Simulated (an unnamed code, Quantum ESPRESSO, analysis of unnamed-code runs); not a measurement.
# Cost and accuracy of the excitation energy of NV in C (Fd-3m)

Aim: to see which settings move the excitation energy of NV in C (Fd-3m) at charge −1, by how much and at what price. Measured: NV- 3A2 - 3E optical zero-phonon line, 1.945 eV (quoted in “NV- - N+ pair centre in 1b diamond”, 2018, arxiv:1807.08889). Measured: negatively charged nitrogen-vacancy centre NV-, ZPL from PL, 637 nm (“Structural, Raman and photoluminescence studies on nanocrystalline diamond films: Effects of ammonia in feedstock”, 2020, arxiv:2006.02664).

Plane-wave PAW DFT in the unnamed code at the zone centre of each supercell. One electron is moved between two levels of one spin (ΔSCF); ground and excited state are relaxed, and both are solved on the line between the minima. Times come from shared hosts of several kinds and count the ground-state single point, the excited relaxation and the points of the line. These are calculated values, not measurements.

The space group named is that of the starting entry; the relaxed host can have a higher one. The structures are local minima reached from one kind of start; other sites or distortions can lie lower, and none is compared here.

### Step 1. Size of the cell

Images of the defect overlap, and the zone centre samples the host's bands coarsely; both fade as cells grow, though unevenly, since the sampling depends on the cell's shape. All at PBE, 420 eV.

| host atoms (repeat) | relaxed energy (eV) | up (eV) | down (eV) | ΔQ (amu½ Å) | S | wall time × threads | note |
| --- | --- | --- | --- | --- | --- | --- | --- |
| 54 (7.6 Å) | 1.837 | 1.974 | 1.703 | 0.34 | 1.34 | 66 s × 4, 18 points |  |
| 64 (7.1 Å) | 1.724 | 1.857 | 1.604 | 0.40 | 1.52 | 30 s × 4, 16 points |  |
| 128 (10.1 Å) | 1.801 | 1.948 | 1.670 | 0.45 | 1.79 | 6.6 min × 4, 16 points |  |
| 216 (10.7 Å) | 1.702 | 1.887 | 1.541 | 0.56 | 2.48 | 19 min × 4, 16 points |  |
| 250 (12.6 Å) | 1.743 | 1.919 | 1.588 | 0.54 | 2.32 | 33 min × 4, 18 points |  |

Over cells of 54 to 250 atoms the excitation energy lies between 1.702 and 1.837 eV, ends at 1.743 and is still moving by 0.040 eV between the last two steps. It doesn't move in one direction.

### Step 2. Plane-wave cutoff

The host’s cell is kept, and all else is run anew at each cutoff; differences of energies settle sooner than total energies. 64 host atoms, PBE.

| cutoff (eV) | relaxed energy (eV) | up (eV) | down (eV) | ΔQ (amu½ Å) | S | wall time × threads | note |
| --- | --- | --- | --- | --- | --- | --- | --- |
| 250 | 1.794 | 1.928 | 1.678 | 0.40 | 1.49 | 63 s × 4, 16 points |  |
| 300 | 1.728 | 1.858 | 1.609 | 0.40 | 1.49 | 33 s × 4, 10 points |  |
| 420 | 1.724 | 1.857 | 1.604 | 0.40 | 1.52 | 30 s × 4, 16 points |  |
| 500 | 1.725 | 1.857 | 1.605 | 0.40 | 1.52 | 48 s × 4, 18 points |  |
| 750 | 1.725 | 1.857 | 1.605 | 0.40 | 1.52 | 6.5 min × 4, 16 points |  |

Against the cutoff it is within about 0.02 eV of the last value from 300 eV on. The lowest cutoff compared, 250 eV, is off by 0.069 eV.

### Step 3. Hybrids with their own relaxations

Ground and excited state are relaxed under the hybrid, in the host cell of the semilocal functional. 64 host atoms. The moved electron is shared over degenerate levels; with such half-filled levels exact exchange adds an error of its own, which is not taken out.

| functional | relaxed energy (eV) | up (eV) | down (eV) | ΔQ (amu½ Å) | S | wall time × threads | note |
| --- | --- | --- | --- | --- | --- | --- | --- |
| PBE | 1.724 | 1.857 | 1.604 | 0.40 | 1.52 | 30 s × 4, 16 points |  |
| HSE06 | 2.232 | 2.403 | 2.082 | 0.47 | 1.97 | 26 min × 4, 10 points |  |
| PBE0 | 2.434 | 2.607 | 2.281 | 0.47 | 2.00 | 18 min × 4, 18 points |  |

Against PBE, HSE06 moves it by +0.51 eV at 52 times the thread time and PBE0 moves it by +0.71 eV at 37 times the thread time.

### Step 4. Another program

The same cell of 64 host atoms and the same functional (PBE) in Quantum ESPRESSO 7.5, with its own relaxed host cell, other potentials and other cutoffs, and occupations typed by the order of bands.

| program, potentials | relaxed energy (eV) | up (eV) | down (eV) | ΔQ (amu½ Å) | S | wall time × threads | note |
| --- | --- | --- | --- | --- | --- | --- | --- |
| unnamed code, own PAW | 1.724 | 1.857 | 1.604 | 0.40 | 1.52 | 30 s × 4, 16 points |  |
| Quantum ESPRESSO, GBRV 1.5 PBE, 45 Ry | 1.747 | 1.878 | 1.625 | 0.40 | 1.54 | – |  |

The other program lies 0.023 eV from the unnamed code; potentials, lattice constants, where each relaxation ended all go into that.

### Step 5. Other functionals on fixed structures

Single points at the two structures of PBE, in ground and excited state; exact exchange opens the gap and costs far more. The moved electron is shared over degenerate levels; with such half-filled levels exact exchange adds an error of its own, which is not taken out, so the hybrids' shifts are not those of a whole electron in one level.

| functional | relaxed energy (eV) | up (eV) | down (eV) | time a point | note |
| --- | --- | --- | --- | --- | --- |
| PBE | 1.724 | 1.857 | 1.604 | 3.1 s |  |
| HSE06 | 2.234 | 2.388 | 2.097 | 41 s |  |
| PBE0 | 2.435 | 2.590 | 2.297 | 40 s |  |
| r2SCAN (500 eV) | 1.935 | 2.078 | 1.805 | 9.6 s |  |
| B3LYP | 2.301 | 2.451 | 2.162 | 40 s |  |

Against PBE, HSE06 shifts it by +0.51 eV at 14 times the time a point, PBE0 shifts it by +0.71 eV at 13 times the time a point, r2SCAN shifts it by +0.21 eV at 3 times the time a point and B3LYP shifts it by +0.58 eV at 13 times the time a point.

### Step 6. Summary of results

```yaml
excitation_energy_largest_cell_compared_250_atoms_pbe: 1.743 eV
spread_over_the_cutoffs: 0.070 eV
excitation_energy_hse06_relaxed: 2.23 eV
excitation_energy_pbe0_relaxed: 2.43 eV
largest_distance_of_the_other_program_from_dft: 0.023 eV
excitation_energy_hse06_on_fixed_structures: 2.23 eV
excitation_energy_pbe0_on_fixed_structures: 2.44 eV
excitation_energy_r2scan_on_fixed_structures: 1.93 eV
excitation_energy_b3lyp_on_fixed_structures: 2.30 eV
measured: 1.945 eV
```

In words: Among the rows shown, the excitation energy spans, largest first: exact exchange with relaxation (0.710 eV), another semilocal functional on fixed structures (0.211 eV), the cell (size and shape) (0.134 eV), the cutoff (0.070 eV) and program and potentials (0.023 eV). Each range rests on a few rows, one of which can set it, so near ranges are not ranked by this. The measured line is at 1.945 eV. Nearest to it is 1.935 eV (r2SCAN on fixed structures); errors of cell size and functional can cancel, so nearness doesn't prove a set-up. S is the Huang–Rhys factor of the ground-state curve, from a fit with one mode; it is left blank where a test flagged a change of state along the line, and that test can miss small changes or flag harmless ones. The moved electron or hole is spread over degenerate levels with fractional occupations, so the state is no single determinant, and the hybrids' values, where shown, carry an error from the half filling. No multiplets, no spin–orbit coupling. The electron or hole is shared over close levels, which can leave out a Jahn–Teller relaxation onto one of them. 5 more set-ups of this series ran and are not shown (functional lda, functional pbesol, functional r2scan, threads 2, threads 1): failed, did not pass the tests of state used here, repeated a row, stood alone in its kind, or finished and is held back. With them the ranges can be wider and the order can change.

Measured cost of this study's runs, whether or not they are used above, on shared hosts:

| program | run | level | formula | atoms | charge | k-mesh | cutoff | hardware | runs | wall time |
| --- | --- | --- | --- | --- | --- | --- | --- | --- | --- | --- |
| unnamed code | relaxation of atoms | PBE, spin-polarised | C62N | 63 | -1 | 1×1×1 | 300 eV | 4 threads of Intel Xeon Platinum 8488C (Sapphire Rapids) | 1 | 8.8 s |
| unnamed code | write-host-input (post-processing) | PBE | C | 2 | 0 | – | – | 4 threads of Intel Xeon Platinum 8488C (Sapphire Rapids) | 2 | 0.18 to 0.23 s each |
| unnamed code | SCF | PBE | C | various | 0 | 1×1×1 | 300 eV | 4 threads of Intel Xeon Platinum 8488C (Sapphire Rapids) | 2 | 1.1 s each |
| unnamed code | SCF and fields at the nuclei, from a saved state | PBE, spin-polarised | C62N | 63 | -1 | 1×1×1 | 300 eV | 4 threads of Intel Xeon Platinum 8488C (Sapphire Rapids) | 1 | 4.3 s |
| unnamed code | SCF, from a saved state | PBE, spin-polarised | C62N | 63 | -1 to 0 | 1×1×1 | 300 eV | 4 threads of Intel Xeon Platinum 8488C (Sapphire Rapids) | 13 | 0.81 to 2.8 s each |
| unnamed code | SCF and bands | PBE | C | 2 | 0 | 13×13×13 | 300 eV | 4 threads of Intel Xeon Platinum 8488C (Sapphire Rapids) | 1 | 0.36 s |
| unnamed code | place-levels (post-processing) | PBE | C62N | 63 | 0 | – | – | 4 threads of Intel Xeon Platinum 8488C (Sapphire Rapids) | 1 | 0.16 s |
| unnamed code | relaxation of atoms, from a saved state | PBE, spin-polarised | C62N | 63 | -1 | 1×1×1 | 300 eV | 4 threads of Intel Xeon Platinum 8488C (Sapphire Rapids) | 1 | 12 s |
| unnamed code | cell relaxation | PBE | C | 2 | 0 | 13×13×13 | 420 eV | 4 threads of Arm Neoverse V2 | 1 | 1.1 s |
| unnamed code | DFPT phonons | PBE | C | 2 | 0 | 11×11×11 | 420 eV | 4 threads of Arm Neoverse V2 | 1 | 6.4 s |
| unnamed code | relaxation of atoms | PBE, spin-polarised | C62N; C248N; C214N | 63 to 249 | -1 | 1×1×1 | 420 eV | 4 threads of Arm Neoverse V2 | 3 | 18 s to 6.4 min each |
| unnamed code | SCF and bands | PBE | C | 2 to 8 | 0 | 2×2×2 to 5×5×5 | 420 eV | 4 threads of Arm Neoverse V2 | 4 | 0.37 to 1.1 s each |
| unnamed code | SCF and fields at the nuclei, from a saved state | PBE, spin-polarised | C62N; C248N; C214N | 63 to 249 | -1 | 1×1×1 to 2×2×2 | 420 eV | 4 threads of Arm Neoverse V2 | 3 | 20 s to 2.4 min each |
| unnamed code | SCF, from a saved state | PBE, spin-polarised | C62N; C248N; C214N | 63 to 249 | -1 to 0 | 1×1×1 to 2×2×2 | 420 eV | 4 threads of Arm Neoverse V2 | 53 | 1.2 s to 2.3 min each |
| unnamed code | place-levels (post-processing) | PBE | C62N; C248N; C214N | 63 to 249 | 0 | – | – | 4 threads of Arm Neoverse V2 | 4 | 0.05 to 0.41 s each |
| unnamed code | relaxation of atoms, from a saved state | PBE, spin-polarised | C62N; C248N; C214N | 63 to 249 | -1 | 1×1×1 | 420 eV | 4 threads of Arm Neoverse V2 | 3 | 15 s to 6.7 min each |
| unnamed code | SCF, from a saved state | HSE06, spin-polarised | C62N | 63 | -1 | 1×1×1 | 420 eV | 4 threads of Arm Neoverse V2 | 4 | 40 to 43 s each |
| unnamed code | SCF, from a saved state | PBE0, spin-polarised | C62N | 63 | -1 | 1×1×1 | 420 eV | 4 threads of Arm Neoverse V2 | 24 | 31 s to 2.1 min each |
| unnamed code | SCF | r2SCAN, spin-polarised | C62N | 63 | -1 | 1×1×1 | 500 eV | 4 threads of Arm Neoverse V2 | 2 | 9.3 s each |
| unnamed code | SCF, from a saved state | r2SCAN, spin-polarised | C62N | 63 | -1 | 1×1×1 | 500 eV | 4 threads of Arm Neoverse V2 | 2 | 9.9 to 10 s each |
| unnamed code | SCF, from a saved state | B3LYP, spin-polarised | C62N | 63 | -1 | 1×1×1 | 420 eV | 4 threads of Arm Neoverse V2 | 4 | 39 to 42 s each |
| unnamed code | SCF | PBE | C | 2 to 216 | 0 | 1×1×1 to 13×13×13 | 420 eV | 4 threads of Arm Neoverse V2 | 6 | 0.15 to 14 s each |
| unnamed code | SCF | PBE | C | 2 to 128 | 0 | 1×1×1 to 13×13×13 | 420 eV | 4 threads of Arm Neoverse V1 | 2 | 0.25 to 4.8 s each |
| unnamed code | relaxation of atoms | PBE, spin-polarised | C126N | 127 | -1 | 1×1×1 | 420 eV | 4 threads of Arm Neoverse V1 | 1 | 77 s |
| unnamed code | SCF and bands | PBE | C | 2 | 0 | 4×4×4 to 8×8×8 | 420 eV | 4 threads of Arm Neoverse V1 | 2 | 0.45 to 0.63 s each |
| unnamed code | SCF and fields at the nuclei, from a saved state | PBE, spin-polarised | C126N | 127 | -1 | 2×2×2 | 420 eV | 4 threads of Arm Neoverse V1 | 1 | 4.6 min |
| unnamed code | SCF, from a saved state | PBE, spin-polarised | C126N | 127 | -1 to 0 | 1×1×1 to 2×2×2 | 420 eV | 4 threads of Arm Neoverse V1 | 19 | 5.9 s to 18 min each |
| unnamed code | write-host-input (post-processing) | PBE | C | 2 | 0 | – | – | 4 threads of Arm Neoverse V1 | 1 | 0.28 s |
| unnamed code | place-levels (post-processing) | PBE | C126N | 127 | 0 | – | – | 4 threads of Arm Neoverse V1 | 2 | 0.09 to 0.29 s each |
| unnamed code | relaxation of atoms, from a saved state | PBE, spin-polarised | C126N | 127 | -1 | 1×1×1 | 420 eV | 4 threads of Arm Neoverse V1 | 1 | 82 s |
| unnamed code | relaxation of atoms | PBE, spin-polarised | C62N | 63 | -1 | 1×1×1 | 420 eV | 1 thread of AMD EPYC 7B13 (Zen 3) | 1 | 43 s |
| unnamed code | SCF and bands | PBE | C | 8 | 0 | 2×2×2 to 4×4×4 | 420 eV | 1 thread of AMD EPYC 7B13 (Zen 3) | 2 | 2.4 s each |
| unnamed code | SCF and fields at the nuclei, from a saved state | PBE, spin-polarised | C62N | 63 | -1 | 2×2×2 | 420 eV | 1 thread of AMD EPYC 7B13 (Zen 3) | 1 | 56 s |
| unnamed code | SCF, from a saved state | PBE, spin-polarised | C62N | 63 | -1 to 0 | 1×1×1 to 2×2×2 | 420 eV | 1 thread of AMD EPYC 7B13 (Zen 3) | 21 | 3.5 to 44 s each |
| unnamed code | write-host-input (post-processing) | PBE | C | 2 | 0 | – | – | 1 thread of AMD EPYC 7B13 (Zen 3) | 1 | 0.24 s |
| unnamed code | place-levels (post-processing) | PBE | C62N | 63 | 0 | – | – | 1 thread of AMD EPYC 7B13 (Zen 3) | 2 | 0.07 to 0.18 s each |
| unnamed code | relaxation of atoms, from a saved state | PBE, spin-polarised | C62N | 63 | -1 | 1×1×1 | 420 eV | 1 thread of AMD EPYC 7B13 (Zen 3) | 1 | 45 s |
| unnamed code | relaxation of atoms | PBE, spin-polarised | C62N | 63 | -1 | 1×1×1 | 420 eV | 2 threads of Arm Neoverse V2 | 1 | 27 s |
| unnamed code | write-host-input (post-processing) | PBE | C | 2 | 0 | – | – | 2 threads of Arm Neoverse V2 | 1 | 0.64 s |
| unnamed code | SCF | PBE | C | 8 | 0 | 2×2×2 | 420 eV | 2 threads of Arm Neoverse V2 | 1 | 0.25 s |
| unnamed code | SCF and fields at the nuclei, from a saved state | PBE, spin-polarised | C62N | 63 | -1 | 1×1×1 | 420 eV | 2 threads of Arm Neoverse V2 | 1 | 12 s |
| unnamed code | SCF, from a saved state | PBE, spin-polarised | C62N | 63 | -1 to 0 | 1×1×1 | 420 eV | 2 threads of Arm Neoverse V2 | 13 | 2.2 to 9.1 s each |
| unnamed code | SCF and bands | PBE | C | 8 | 0 | 2×2×2 | 420 eV | 2 threads of Arm Neoverse V2 | 1 | 1.5 s |
| unnamed code | place-levels (post-processing) | PBE | C62N | 63 | 0 | – | – | 2 threads of Arm Neoverse V2 | 1 | 0.15 s |
| unnamed code | relaxation of atoms, from a saved state | PBE, spin-polarised | C62N | 63 | -1 | 1×1×1 | 420 eV | 2 threads of Arm Neoverse V2 | 1 | 29 s |
| unnamed code | relaxation of atoms | PBE, spin-polarised | C62N | 63 | -1 | 1×1×1 | 420 eV to 500 eV | 4 threads of AMD EPYC 9R45 (Zen 5) | 2 | 7.4 to 8.6 s each |
| unnamed code | write-host-input (post-processing) | PBE | C | 2 | 0 | – | – | 4 threads of AMD EPYC 9R45 (Zen 5) | 4 | 0.11 to 0.15 s each |
| unnamed code | SCF | PBE | C | 8 | 0 | 2×2×2 | 420 eV to 500 eV | 4 threads of AMD EPYC 9R45 (Zen 5) | 2 | 0.12 to 0.16 s each |
| unnamed code | SCF and fields at the nuclei, from a saved state | PBE, spin-polarised | C62N | 63 | -1 | 1×1×1 | 420 eV to 500 eV | 4 threads of AMD EPYC 9R45 (Zen 5) | 2 | 2.9 to 3.7 s each |
| unnamed code | SCF, from a saved state | PBE, spin-polarised | C62N | 63 | -1 to 0 | 1×1×1 | 420 eV to 500 eV | 4 threads of AMD EPYC 9R45 (Zen 5) | 40 | 0.58 to 2.9 s each |
| unnamed code | SCF and bands | PBE | C | 8 | 0 | 2×2×2 | 420 eV to 500 eV | 4 threads of AMD EPYC 9R45 (Zen 5) | 2 | 0.48 to 0.66 s each |
| unnamed code | place-levels (post-processing) | PBE | C62N | 63 | 0 | – | – | 4 threads of AMD EPYC 9R45 (Zen 5) | 2 | 0.1 to 0.12 s each |
| unnamed code | relaxation of atoms, from a saved state | PBE, spin-polarised | C62N | 63 | -1 | 1×1×1 | 420 eV to 500 eV | 4 threads of AMD EPYC 9R45 (Zen 5) | 2 | 5.9 to 9.2 s each |
| unnamed code | write-host-input (post-processing) | PBE | C | 2 | 0 | – | – | 4 threads of Arm Neoverse V2 | 4 | 0.21 to 0.27 s each |
| unnamed code | SCF | PBE | C | 2 to 250 | 0 | 1×1×1 to 13×13×13 | 420 eV | 4 threads of Intel Xeon Platinum 8375C at 2.90GHz (Ice Lake) | 3 | 0.12 to 14 s each |
| unnamed code | relaxation of atoms | PBE, spin-polarised | C62N | 63 | -1 | 1×1×1 | 250 eV | 4 threads of AMD EPYC 7R43 (Zen 3) | 1 | 14 s |
| unnamed code | write-host-input (post-processing) | PBE | C | 2 | 0 | – | – | 4 threads of AMD EPYC 7R43 (Zen 3) | 2 | 0.25 to 0.32 s each |
| unnamed code | SCF | PBE | C | 8 | 0 | 2×2×2 | 250 eV | 4 threads of AMD EPYC 7R43 (Zen 3) | 1 | 0.27 s |
| unnamed code | SCF and fields at the nuclei, from a saved state | PBE, spin-polarised | C62N | 63 | -1 | 1×1×1 | 250 eV | 4 threads of AMD EPYC 7R43 (Zen 3) | 1 | 6.5 s |
| unnamed code | SCF, from a saved state | PBE, spin-polarised | C62N | 63 | -1 to 0 | 1×1×1 | 250 eV | 4 threads of AMD EPYC 7R43 (Zen 3) | 19 | 1.4 to 4.6 s each |
| unnamed code | SCF and bands | PBE | C | 8 | 0 | 2×2×2 | 250 eV | 4 threads of AMD EPYC 7R43 (Zen 3) | 1 | 1.1 s |
| unnamed code | place-levels (post-processing) | PBE | C62N | 63 | 0 | – | – | 4 threads of AMD EPYC 7R43 (Zen 3) | 1 | 0.22 s |
| unnamed code | relaxation of atoms, from a saved state | PBE, spin-polarised | C62N | 63 | -1 | 1×1×1 | 250 eV | 4 threads of AMD EPYC 7R43 (Zen 3) | 1 | 11 s |
| unnamed code | relaxation of atoms | HSE06, spin-polarised | C62N | 63 | -1 | 1×1×1 | 420 eV | 4 threads of Arm Neoverse N1 | 1 | 6.2 min |
| unnamed code | write-host-input (post-processing) | HSE06 | C | 2 | 0 | – | – | 4 threads of Arm Neoverse N1 | 2 | 1.7 to 2.5 s each |
| unnamed code | SCF | HSE06 | C | 8 | 0 | 2×2×2 | 420 eV | 4 threads of Arm Neoverse N1 | 1 | 2.1 s |
| unnamed code | SCF and fields at the nuclei, from a saved state | HSE06, spin-polarised | C62N | 63 | -1 | 1×1×1 | 420 eV | 4 threads of Arm Neoverse N1 | 1 | 2.3 min |
| unnamed code | SCF and bands | HSE06 | C | 8 | 0 | 2×2×2 | 420 eV | 4 threads of Arm Neoverse N1 | 1 | 76 s |
| unnamed code | place-levels (post-processing) | HSE06 | C62N | 63 | 0 | – | – | 4 threads of Arm Neoverse N1 | 1 | 0.16 s |
| unnamed code | SCF, from a saved state | HSE06, spin-polarised | C62N | 63 | -1 | 1×1×1 | 420 eV | 4 threads of Arm Neoverse N1 | 12 | 69 s to 5.3 min each |
| unnamed code | relaxation of atoms, from a saved state | HSE06, spin-polarised | C62N | 63 | -1 | 1×1×1 | 420 eV | 4 threads of Arm Neoverse N1 | 1 | 8.3 min |
| unnamed code | relaxation of atoms | PBE, spin-polarised | C62N | 63 | -1 | 1×1×1 | 750 eV | 4 threads of AMD EPYC 7571 | 1 | 74 s |
| unnamed code | write-host-input (post-processing) | PBE | C | 2 | 0 | – | – | 4 threads of AMD EPYC 7571 | 2 | 0.49 to 2 s each |
| unnamed code | SCF | PBE | C | 8 | 0 | 2×2×2 | 750 eV | 4 threads of AMD EPYC 7571 | 1 | 0.73 s |
| unnamed code | SCF and fields at the nuclei, from a saved state | PBE, spin-polarised | C62N | 63 | -1 | 1×1×1 | 750 eV | 4 threads of AMD EPYC 7571 | 1 | 29 s |
| unnamed code | SCF, from a saved state | PBE, spin-polarised | C62N | 63 | -1 to 0 | 1×1×1 | 750 eV | 4 threads of AMD EPYC 7571 | 19 | 6.7 to 27 s each |
| unnamed code | SCF and bands | PBE | C | 8 | 0 | 2×2×2 | 750 eV | 4 threads of AMD EPYC 7571 | 1 | 4.8 s |
| unnamed code | place-levels (post-processing) | PBE | C62N | 63 | 0 | – | – | 4 threads of AMD EPYC 7571 | 1 | 0.31 s |
| unnamed code | relaxation of atoms, from a saved state | PBE, spin-polarised | C62N | 63 | -1 | 1×1×1 | 750 eV | 4 threads of AMD EPYC 7571 | 1 | 83 s |
| unnamed code | relaxation of atoms | PBE0, spin-polarised | C62N | 63 | -1 | 1×1×1 | 420 eV | 4 threads of Arm Neoverse V2 | 1 | 3 min |
| unnamed code | write-host-input (post-processing) | PBE0 | C | 2 | 0 | – | – | 4 threads of Arm Neoverse V2 | 2 | 1 to 1.7 s each |
| unnamed code | SCF | PBE0 | C | 8 | 0 | 2×2×2 | 420 eV | 4 threads of Arm Neoverse V2 | 1 | 1.1 s |
| unnamed code | SCF and fields at the nuclei, from a saved state | PBE0, spin-polarised | C62N | 63 | -1 | 1×1×1 | 420 eV | 4 threads of Arm Neoverse V2 | 1 | 61 s |
| unnamed code | SCF and bands | PBE0 | C | 8 | 0 | 2×2×2 | 420 eV | 4 threads of Arm Neoverse V2 | 1 | 36 s |
| unnamed code | place-levels (post-processing) | PBE0 | C62N | 63 | 0 | – | – | 4 threads of Arm Neoverse V2 | 1 | 0.09 s |
| unnamed code | relaxation of atoms, from a saved state | PBE0, spin-polarised | C62N | 63 | -1 | 1×1×1 | 420 eV | 4 threads of Arm Neoverse V2 | 1 | 3.9 min |
| unnamed code | relaxation of atoms | PBE, spin-polarised | C52N | 53 | -1 | 1×1×1 | 420 eV | 4 threads of Intel Xeon Platinum 8375C at 2.90GHz (Ice Lake) | 1 | 10 s |
| unnamed code | write-host-input (post-processing) | PBE | C | 2 | 0 | – | – | 4 threads of Intel Xeon Platinum 8375C at 2.90GHz (Ice Lake) | 2 | 0.17 to 0.2 s each |
| unnamed code | SCF and fields at the nuclei, from a saved state | PBE, spin-polarised | C52N | 53 | -1 | 1×1×1 | 420 eV | 4 threads of Intel Xeon Platinum 8375C at 2.90GHz (Ice Lake) | 1 | 6.1 s |
| unnamed code | SCF, from a saved state | PBE, spin-polarised | C52N | 53 | -1 to 0 | 1×1×1 | 420 eV | 4 threads of Intel Xeon Platinum 8375C at 2.90GHz (Ice Lake) | 21 | 1 to 5.4 s each |
| unnamed code | SCF and bands | PBE | C | 2 | 0 | 3×3×3 | 420 eV | 4 threads of Intel Xeon Platinum 8375C at 2.90GHz (Ice Lake) | 1 | 0.34 s |
| unnamed code | place-levels (post-processing) | PBE | C52N | 53 | 0 | – | – | 4 threads of Intel Xeon Platinum 8375C at 2.90GHz (Ice Lake) | 1 | 0.13 s |
| unnamed code | relaxation of atoms, from a saved state | PBE, spin-polarised | C52N | 53 | -1 | 1×1×1 | 420 eV | 4 threads of Intel Xeon Platinum 8375C at 2.90GHz (Ice Lake) | 1 | 11 s |

Each time is that of one step. Some steps read the files of earlier runs, which need not all be listed here.

[Logs are printed without paths, hosts, clocks, repeated set-up lines and the standing remarks that a program may print on its own settings, such as how far it seeks lower states.]

[Hosts, paths, dates, database ids (printed as entryN), source tags and the programs' standing remarks are cut or masked in the printed files.]
